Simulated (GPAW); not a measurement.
The Li K edge of atom 7 in LiMnO2 (C2/m), with 4 O at 2.09 Å and 2 O at 2.26 Å (distorted octahedral, site symmetry 2/m), was computed in 2 ways: full core hole (charged cell) and no core hole. Program and functional: GPAW, LDA + U, Gaussian full width 0.9 eV up to 4 eV, rising linearly to 3.5 eV at 25 eV; cells of 8 and 16 atoms (the run without a hole in the smaller).

Each run is counted from its own lowest empty level or Fermi level and scaled to a mean of 1 over its first 20 eV.

```csv
E (eV),run 1,run 2
-2.00,0.00,0.00
-1.25,0.00,0.00
-0.50,0.02,0.04
0.25,0.11,0.18
1.00,0.03,0.05
1.75,0.05,0.15
2.50,0.13,0.46
3.25,0.10,0.33
4.00,0.03,1.03
4.75,0.19,3.16
5.50,0.55,3.52
6.25,0.78,2.23
7.00,0.81,1.47
7.75,0.85,1.99
8.50,0.93,2.31
9.25,1.24,1.83
10.00,1.70,1.22
10.75,1.87,1.10
11.50,2.10,1.08
12.25,2.52,0.91
13.00,2.59,0.72
13.75,2.44,0.58
14.50,2.23,0.42
15.25,1.67,0.29
16.00,1.05,0.23
16.75,0.69,0.23
17.50,0.57,0.25
18.25,0.52,0.27
19.00,0.48,0.29
19.75,0.46,0.32
20.50,0.45,0.36
21.25,0.47,0.40
22.00,0.49,0.44
22.75,0.50,0.47
23.50,0.50,0.50
24.25,0.52,0.52
25.00,0.56,0.56
25.75,0.61,0.57
26.50,0.64,0.57
27.25,0.65,0.54
28.00,0.62,0.50
28.75,0.57,0.47
29.50,0.53,0.45
30.25,0.50,0.43
31.00,0.48,0.42
31.75,0.46,0.40
```

**Question.** Which run is which?

Run 1: no core hole (area from −2 to 6 eV 1.0, main maxima 0.2 eV (0.11), 2.8 eV (0.14) and 12.7 eV (2.61)). Run 2: full core hole (charged cell) (area from −2 to 6 eV 7.0, main maxima 0.2 eV (0.18), 2.7 eV (0.48), 5.3 eV (3.59) and 8.4 eV (2.32)). With each curve scaled to its own mean, the area from −2 to 6 eV with the hole is 7.0 against 1.0, and the centre of weight from −1 to 20 eV moves by -3.8 eV: the hole pulls the absorber's empty states down.

Wall times of the underlying runs (GPAW, LDA+U, spin-polarised, LiMnO2, cutoff 500 eV), all on 4 MPI ranks of AMD EPYC 9R45 (Zen 5), shared host:

| run | atoms | k-mesh | spectrum's k-mesh | empty bands | core hole | wall time |
| --- | --- | --- | --- | --- | --- | --- |
| SCF | 8 | 3×6×6 | – | – | – | 24 s |
| core-level spectrum | 8 | 3×6×6 | 3×6×6 | 57 | – | 46 s |
| core-level spectrum | 16 | 3×2×2 | 3×3×3 | 110 | FCH | 57 s |

[Banner, clock and machine lines of the logs are left out without a mark of their own.]

[Logs are printed without paths, hosts, clocks, repeated set-up lines and the standing remarks that a program may print on its own settings, such as how far it seeks lower states.]

[Hosts, paths, dates, database ids (printed as entryN), source tags and the programs' standing remarks are cut or masked in the printed files.]

[Lists of maxima count a maximum above −3 eV only where it reaches 4 % of the highest in the window and stands out from its surroundings by 2 % of it (1.5 % where it reaches 55 %); shoulders and weaker maxima are passed over, and of the rest the first, up to two pre-edge ones and the few strongest are named.]
